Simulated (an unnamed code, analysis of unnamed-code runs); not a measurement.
# Charge state 0 of SiV (split vacancy) in C (Fd-3m), part 2 of 2

One charge state (0) of a complex in C (Fd-3m), run in a cell of 128 host atoms with 2 C taken out and 1 Si put in.

unnamed code; plane-wave PAW DFT, PBE; relaxation and single points of a defect supercell.

So far. Step 2 (Relaxation, PBE): Neighbours of the added atoms: Si127: C83 1.99, C84 1.99, C77 1.99 Å.

### 3. Single point on the relaxed structure

Level of this step: plane-wave PAW DFT, PBE; single point of a neutral defect supercell on the structure relaxed with PBE (unnamed code).

Defect states can disperse in a cell of this size, so the energy is taken again at a 2×2×2 shifted mesh, on the relaxed structure. This run also reports how far each state near the gap is spread, and the spin density at the nuclei.

The sampling is now a 2×2×2 shifted mesh.

Input file q0_M2.point/input.yaml:

```yaml
crystal:
  checkpoint: "../q0_M2.relax_smeared.run"
  host: checkpoint
basis:
  ecutwfc: 420
  xc_grid: 2
hamiltonian:
  xc: pbe
kpoints:
  mp_grid: { grid: [2, 2, 2], shift: [0.5, 0.5, 0.5] }
magnetization:
  spin_polarized: true
  initial_magnetization: 2
  spin_locking: { lock_magnetization: hard }
scf:
  occupations: { method: fermi_dirac, width: 0.01 }
  max_iter: 80
output:
  forces: true
  eigenvalues: true
  charged_corrections:
    epsilon: 5.85
    static_epsilon: 5.85
    defect_position: [0.40625, 0.53125, 0.53125]
  eigenstates: { localisation: true }
  populations: true
  efg: {}
  band_densities: [{ bands: [v1, v1] }, { bands: [c1, c1] }]
  write_density: true
  write_potential: true
  volumetric_format: npy
checkpoint:
  read: "../q0_M2.relax_smeared.run"
  write: "../q0_M2.point.run"
  compress: false
  write_wavefunctions: false
  write_every: 100000
```

Launch:

```
dft run input.yaml --threads 4 --pin off --max-ram 14131MiB --backend cpu --events-out ev --progress --plain --runs-dir out
```

Numbers of over 12 decimals in the logs are rounded to 6 here.

Log:

```text
[...]
Warning: the atoms were moved onto the symmetric positions of the space group found under crystal.symmetry.tolerance 1.0e-5 (fractional; [...]
Warning: crystal.symmetry: narrowed to the stabiliser of the k-point mesh — unitary ops 6 → 2; [...]
Warning: checkpoint.read: the run can stay near the saved state's solution: 123 site(s) moved relative to the saved geometry (max |Δs| = 7.496e-6 fractional); [...]
crystal.checkpoint: the structure is that of <dir>, a `relax` run, at its step 5: its result, under pbe at a charge of 0 e; 127 atoms read, 0 with a starting moment; crystal.structure_sha256 for this input is
[...]
Crystal: 127 atoms, lattice volume = 728.945 Å³
Basis set: ecut = 420 eV, 14211 PW (Γ), exchange–correlation on 144×144×144 points (8 copies of the dense FFT grid, shifted against one another)
Bands: 382, of which v1, the nominal top of the filled ones, is band 254 counted from 1 (253 counted from 0)
Symmetry: 2 space group operations
k-points: 3 of 8 (time reversal used)
[...]
Starting moments: Σ|m| = 2 μB on 127 of 127 sites; this step starts from the density that it was given
[...]
iter 1 solved again at ethr=1.91e-5 eV; its pass at ethr=3.10e-3 eV (dr2=9.68e-2 eV) is discarded
[...]
SCF iter   7: F=-32231.876558 eV  HF=-32231.876558 eV  |F-HF|=5.35e-9  |Δ(HF+E_count)|=   1.05e-7  Δρ=7.70e-7 (↑7.05e-7 ↓7.70e-7)  dr2=1.33e-8  dr2_m=4.75e-10  M=2.000 μB ∫|m|=2.128 μB  ethr=1.41e-11  ⟨swp⟩=7.5  Hψ=10537  notcnv=0
SCF 1 converged in 7 iterations: F = -32231.876558 eV  dr2 = 1.33e-8
[...]
SCF converged after 7 iterations
Stability checked in part: among states of this total moment the steps that led to this state did not find it unstable. No probe was made; neither looks for a lower state of another moment (fixed_total_moment; see scf.lower_state_search)
Magnetization: 2.0000 μB (255.0000 up, 253.0000 down)
Absolute magnetization: 2.1321 μB (∫|ρ↑−ρ↓|, with the PAW one-centre terms)
[...]
Per-site moments (μB) at R_I (Å): [(0.000871027, 0.637554), (0.000602224, 0.637789), (0.00153162, 0.637088), [... 124 left out ...]
Free energy (F): -32231.876558 eV
[...]
Internal energy: -32231.876558 eV  (E = F + TS)
E sigma→0 (E₀):  -32231.876558 eV
Fermi energy:    13.719340 (↑ 15.692494, ↓ 13.263758) eV
[...]
--- Forces (eV/Å), atoms counted from 1 ---
  atom   1  C     -0.01840216     0.01573738     0.01573738
  atom   2  C      0.01730287    -0.01127359    -0.01127359
  [... 43 atoms left out ...]
  atom  46  C      0.05755486     0.04432076     0.02434320
  [... 6 atoms left out ...]
  atom  53  C      0.03737399     0.04917009     0.04917009
  atom  54  C     -0.08319040    -0.03609654     0.07702508
  [... 5 atoms left out ...]
  atom  60  C     -0.08319040     0.07702508    -0.03609654
  [... 15 atoms left out ...]
  atom  76  C      0.02186359    -0.04072233     0.06094069
  atom  77  C      0.08278629    -0.07659403     0.03568229
  atom  78  C      0.01534376    -0.01945154     0.05135007
  [... 4 atoms left out ...]
  atom  83  C      0.08278629     0.03568229    -0.07659403
  atom  84  C     -0.03693983    -0.04872294    -0.04872294
  [... 42 atoms left out ...]
  atom 127  Si     0.00071559    -0.00075311    -0.00075311
  max |Σ_I F_I| component: 1.50e-5 eV/Å
--- PAW observables at the nuclei: V_zz in 10²¹ V/m², potentials from the cell's mean, atoms counted from 1 ---
  [... 90 lines on atoms farther from the defect left out ...]
  atom  46  C  V_zz =    +0.276445   η = 0.4092   by run symmetry: allowed
            electrostatic potential = -419.195848 V   contact ρ = 866.407932 e/Å³   contact ρ_s (e/Å³): all electrons -0.016402, valence -0.006436
  [... 12 lines on atoms farther from the defect left out ...]
  atom  53  C  V_zz =    -1.220690   η = 0.1680   by run symmetry: allowed
[...]
atom  54  C  V_zz =    -1.245360   η = 0.1655   by run symmetry: allowed
[...]
atom  60  C  V_zz =    -1.245360   η = 0.1655   by run symmetry: allowed
[...]
atom  76  C  V_zz =    +0.272905   η = 0.4358   by run symmetry: allowed
[...]
atom  77  C  V_zz =    -1.247551   η = 0.1652   by run symmetry: allowed
[...]
atom  78  C  V_zz =    +0.280945   η = 0.4071   by run symmetry: allowed
[...]
atom  83  C  V_zz =    -1.247551   η = 0.1652   by run symmetry: allowed
[...]
atom  84  C  V_zz =    -1.222819   η = 0.1677   by run symmetry: allowed
[...]
atom 127  Si V_zz =    +1.017584   η = 0.1018   by run symmetry: allowed
[...]
--- Band table (eV; the first three rows and the last of 6) ---
[...]
[... further k-points left out ...]
--- Löwdin populations: 127 sites ---
  site symbol       q [e]    m [muB]
     0      C      3.9857     0.0013
     1      C      3.9858     0.0008
  [... 43 atoms left out ...]
    45      C      3.9788     0.0054
  [... 6 atoms left out ...]
    52      C      4.1705     0.2343
    53      C      4.1709     0.2332
  [... 5 atoms left out ...]
    59      C      4.1709     0.2332
  [... 15 atoms left out ...]
    75      C      3.9787     0.0055
    76      C      4.1711     0.2329
    77      C      3.9791     0.0047
  [... 4 atoms left out ...]
    82      C      4.1711     0.2329
    83      C      4.1706     0.2341
  [... 42 atoms left out ...]
   126     Si      3.0934    -0.0647
  spilling = 0.003636 (of n_electrons = 508.000000)
--- Band densities, each state counted as filled ---
  window                                       electrons  max residual (eV)  cut levels
  bands: [v1, v1]                    1.000000 + 1.000000             2.9e-4           0
  bands: [c1, c1]                    1.000000 + 1.000000             2.7e-4           0
```

It took 3.7 min on 4 threads of Arm Neoverse V1, shared host; peak memory 5.5 GiB; 14 min of CPU time.

In the SCF lines HF is the Harris–Foulkes energy and dr2 the Hartree energy of the density residual, in eV; the loop may stop once dr2 is under the threshold and the program's other checks hold. Hψ counts applications of the Hamiltonian.

Under PBE at a 2×2×2 shifted mesh the largest force component on this structure is 0.12 eV/Å, so it isn't at rest in these settings.

States next to the filling edge at the first k-point, on the run's own zero (eigenstates.tsv). The participation number counts the atoms that a state is spread over, of 127; bands count from 0.

| spin | band | energy (eV) | occupation | participation | largest share on | share |
| --- | --- | --- | --- | --- | --- | --- |
| down | 247 | 11.898 | 1.00 | 112.6 | C53 | 0.02 |
| down | 248 | 12.102 | 1.00 | 80.4 | Si127 | 0.04 |
| down | 249 | 12.386 | 1.00 | 28.6 | Si127 | 0.10 |
| down | 250 | 12.475 | 1.00 | 58.4 | Si127 | 0.06 |
| down | 251 | 12.698 | 1.00 | 96.0 | Si127 | 0.03 |
| down | 252 | 12.855 | 1.00 | 121.0 | C44 | 0.01 |
| down | 253 | 13.849 | 0.00 | 14.2 | C53 | 0.17 |
| down | 254 | 14.175 | 0.00 | 16.1 | C54 | 0.12 |
| down | 255 | 17.831 | 0.00 | 122.5 | C5 | 0.01 |
| down | 256 | 17.864 | 0.00 | 124.6 | C11 | 0.01 |
| down | 257 | 17.869 | 0.00 | 123.1 | C34 | 0.01 |
| up | 249 | 12.147 | 1.00 | 34.2 | Si127 | 0.08 |
| up | 250 | 12.346 | 1.00 | 86.3 | C53 | 0.04 |
| up | 251 | 12.597 | 1.00 | 88.1 | C54 | 0.03 |
| up | 252 | 12.828 | 1.00 | 120.5 | C53 | 0.01 |
| up | 253 | 13.419 | 1.00 | 18.7 | C53 | 0.14 |
| up | 254 | 13.773 | 1.00 | 22.0 | C54 | 0.10 |
| up | 255 | 17.814 | 0.00 | 122.7 | Si127 | 0.01 |
| up | 256 | 17.850 | 0.00 | 124.6 | Si127 | 0.01 |
| up | 257 | 17.851 | 0.00 | 123.4 | C34 | 0.01 |
| up | 258 | 17.922 | 0.00 | 116.8 | C36 | 0.01 |
| up | 259 | 17.926 | 0.00 | 119.9 | C44 | 0.01 |

Under PBE at the first k-point of a 2×2×2 shifted mesh, the highest filled state is spin up, spread over 22 of 127 atoms, and the lowest empty one, 0.08 eV above it, is spin down, spread over 14 of 127 atoms.

Löwdin populations of the atoms near the centre, and their excess over far atoms of the same element, which can also hold differences between inequivalent host sites (the log counts sites from 0):

| atom | distance from the centre (Å) | electrons | excess |
| --- | --- | --- | --- |
| Si127 | 0.00 | 3.093 | - |
| C77 | 1.99 | 4.171 | 0.186 |
| C53 | 1.99 | 4.170 | 0.185 |
| C83 | 1.99 | 4.171 | 0.186 |
| C54 | 1.99 | 4.171 | 0.185 |
| C84 | 1.99 | 4.171 | 0.185 |
| C60 | 1.99 | 4.171 | 0.185 |
| C76 | 2.68 | 3.979 | -0.007 |

The largest moments in the atoms' spheres: C53 0.11, C84 0.11, C54 0.11, C60 0.11, C77 0.11, C83 0.11 μB.

Contact couplings A = (2/3) μ0 ge μB gN μN ρs / (2S h), for each element's most abundant magnetic isotope:

| atom | isotope | distance from the centre (Å) | contact spin density (e/Å³) | A (MHz) |
| --- | --- | --- | --- | --- |
| Si127 | 29Si | 0.00 | -0.807 | 53.2 |
| C54 | 13C | 1.99 | 0.418 | 34.8 |
| C60 | 13C | 1.99 | 0.418 | 34.8 |
| C77 | 13C | 1.99 | 0.418 | 34.8 |
| C83 | 13C | 1.99 | 0.418 | 34.8 |
| C53 | 13C | 1.99 | 0.413 | 34.4 |
| C84 | 13C | 1.99 | 0.412 | 34.4 |
| C35 | 13C | 4.09 | 0.0625 | 5.2 |
| C41 | 13C | 4.09 | 0.0625 | 5.2 |
| C71 | 13C | 4.09 | 0.0625 | 5.2 |

Spin density in the ac plane at fractional y = 0.531, through the centre, with atoms of C and Si within 0.45 Å of it.

Ten even steps from '0' (-0.01 e/Å³) to '9' (0.22 e/Å³), each cell a mean:
```
1000001100000000000000000000
1100000110000000000000000000
0000000010000000000000000000
0000011000000001000000000000
0000011100000011100000000000
0000001100000000000000000000
0000015951000000000000000000
0000003773000001000000000000
0000000132100110110000000000
0000001001100256210000000000
1000014420000259710000110000
1100004962100013420000110000
0000011563100100110000000000
0000001111000232100000000000
0000000100000267410000000000
0000000000000039720000000000
0000000000000001100000000000
0000001111000001110000000000
0000000010000000110000000000
0000000000000010000000000000
0000000000000011000000100000
0000000000000001100000110000
0000000000000000000000000000
0000000000000000000000000000
```
Columns run along a (10.1 Å), rows up along c (10.1 Å). Atoms in or near the plane, at fractional coordinates: C at (0.00, 0.00), C at (0.06, 0.06), C at (0.00, 0.25), C at (0.06, 0.31), C at (0.00, 0.50), C at (0.07, 0.56), C at (0.00, 0.75), C at (0.07, 0.81), C at (0.25, 0.00), C at (0.31, 0.06), C at (0.25, 0.25), C at (0.31, 0.31), C at (0.26, 0.49), C at (0.26, 0.76) and more.

Electrostatic potential energy in the ac plane at fractional y = 0.531, through the centre, with atoms of C and Si within 0.45 Å of it. With pseudopotentials it is smooth inside the atoms' cores, unlike the true potential.

Values in eV, 13 rows by 16 columns, each cell a mean:
```
-24   7  11  -8 -22   7  11  -9 -24   7  11  -9 -24   7  11  -8
 -7 -11  11  11 -12 -14  11  11 -10 -12  11  11  -8 -11  11  12
-12 -36  -7 -12 -14 -33  -5 -15 -14 -33  -5 -13 -13 -35  -5 -11
-31   4   9 -10 -24   6   9 -18 -29   5   9 -19 -30   4   8 -18
 -5  -1  13  14   9   4   6  10  -7  -2  13  10  -6   0  13  11
-11 -41  -3   6   9 -17 -39 -11  -6 -31   0  -4 -14 -38  -1  -1
-28  -1   3 -23 -21   0 -31 -29   6   9   6 -32 -26   1   4 -28
 -8   6  13   6  -9   6   9   5   7  12  14   7  -7   7  13   8
-17 -34   4   7 -16 -33   4   7 -13 -24   7   5 -18 -33   4   6
-21 -10  -1 -30 -21 -13  -2 -29 -21 -11  -1 -34 -21  -8   0 -32
-14   8  13   0 -15   8  13  -1 -17   7  13   0 -12   8  13   1
-16 -23   8  10 -15 -23   8  10 -14 -22   8  10 -14 -23   8  10
-16 -22  -4 -25 -16 -23  -4 -23 -16 -24  -5 -23 -16 -23  -4 -24
```
Columns run along a (10.1 Å; values clipped at the 3rd and 97th percentile), rows up along c (10.1 Å). Atoms in or near the plane, at fractional coordinates: C at (0.00, 0.00), C at (0.06, 0.06), C at (0.00, 0.25), C at (0.06, 0.31), C at (0.00, 0.50), C at (0.07, 0.56), C at (0.00, 0.75), C at (0.07, 0.81), C at (0.25, 0.00), C at (0.31, 0.06), C at (0.25, 0.25), C at (0.31, 0.31), C at (0.26, 0.49), C at (0.26, 0.76) and more.

Valence density in the ac plane at fractional y = 0.531, through the centre, with atoms of C and Si within 0.45 Å of it. It is the smooth field of the valence electrons, not physical close to the nuclei.

Ten even steps from '0' (0.1 e/Å³) to '9' (1.8 e/Å³), each cell a mean:
```
9732248973225897322589732248
8731014873101487310148731014
5852002696200269620026862002
5996323699632369963225996312
7999766899987689997667999765
9876789986569998667899866789
9742247874224897322589732248
8731002453101488310148731014
6862000123211269620026952002
5996210112111358863235996322
7999754321001246887667999766
9866788753100122356999766789
9732358973211111012589632258
8731015873111231000158720014
6852002695201255310026851002
6995212699521368742236985222
7999766799976679987668999766
9866799987679998767999766799
9632258973235897423589632258
8730015873101587310148730014
6852002685200268520026852002
6986323699632369952225985322
7999766899976679997667999766
9866799986679998767999866799
```
Columns run along a (10.1 Å), rows up along c (10.1 Å). Atoms in or near the plane, at fractional coordinates: C at (0.00, 0.00), C at (0.06, 0.06), C at (0.00, 0.25), C at (0.06, 0.31), C at (0.00, 0.50), C at (0.07, 0.56), C at (0.00, 0.75), C at (0.07, 0.81), C at (0.25, 0.00), C at (0.31, 0.06), C at (0.25, 0.25), C at (0.31, 0.31), C at (0.26, 0.49), C at (0.26, 0.76) and more.

From the caveats of place-levels on the PBE run of this state at a 2×2×2 shifted mesh, each cut to its opening words:

- charge 0 (2 μB): its moments are held at its close (magnetization.spin_locking), by a field of 0.054 eV a Bohr magneton, and its energy and levels are of the state that this [...]

### 4. Summary of results

```json
{"charge": "0", "total moment": "2.00 μB, locked in the input", "energy gained in the first finished relaxation of this state as set up": "8.42 eV, from the start as set up", "largest displacement from the places given at the start": "0.11 Å", "atoms nearest to the centre": "Si 0.00, C 1.99, C 1.99, C 1.99, C 1.99, C 1.99, C 1.99 Å", "highest filled state at the first k-point": "spin up, spread over 22 of 127 atoms", "lowest empty state at the first k-point": "0.08 eV above it, spin down, spread over 14 of 127 atoms", "largest contact hyperfine coupling": "53 MHz (29Si, Si127)"}
```

At charge 0 the cell relaxes by 8.42 eV from its start (a figure that depends in part on that start) in its first finished relaxation; after the last one (PBE) atoms stand up to 0.11 Å from the places given at the start; at the first k-point the highest filled state is spread over 22 of 127 atoms and the lowest empty one lies 0.08 eV above it. place-levels (PBE) holds charge 0 at 2 μB. The energy fell by 8.415 eV from the randomly displaced start; against the sites as typed, C53 ends farthest off, by 0.11 Å. Limits: PBE makes the gap too small and tends to spread out bound carriers; force components of up to 0.12 eV/Å remain in a run at the final settings.

[Logs are printed without paths, hosts, clocks, repeated set-up lines and the standing remarks that a program may print on its own settings, such as how far it seeks lower states.]

[Hosts, paths, dates, database ids (printed as entryN), source tags and the programs' standing remarks are cut or masked in the printed files.]

[A defect's name tells the site on which it was built; relaxed atoms can leave that site.]

[For some hosts the program warned that the k-mesh of the response run may be too coarse for force constants and the static dielectric constant; such warnings are not shown here.]
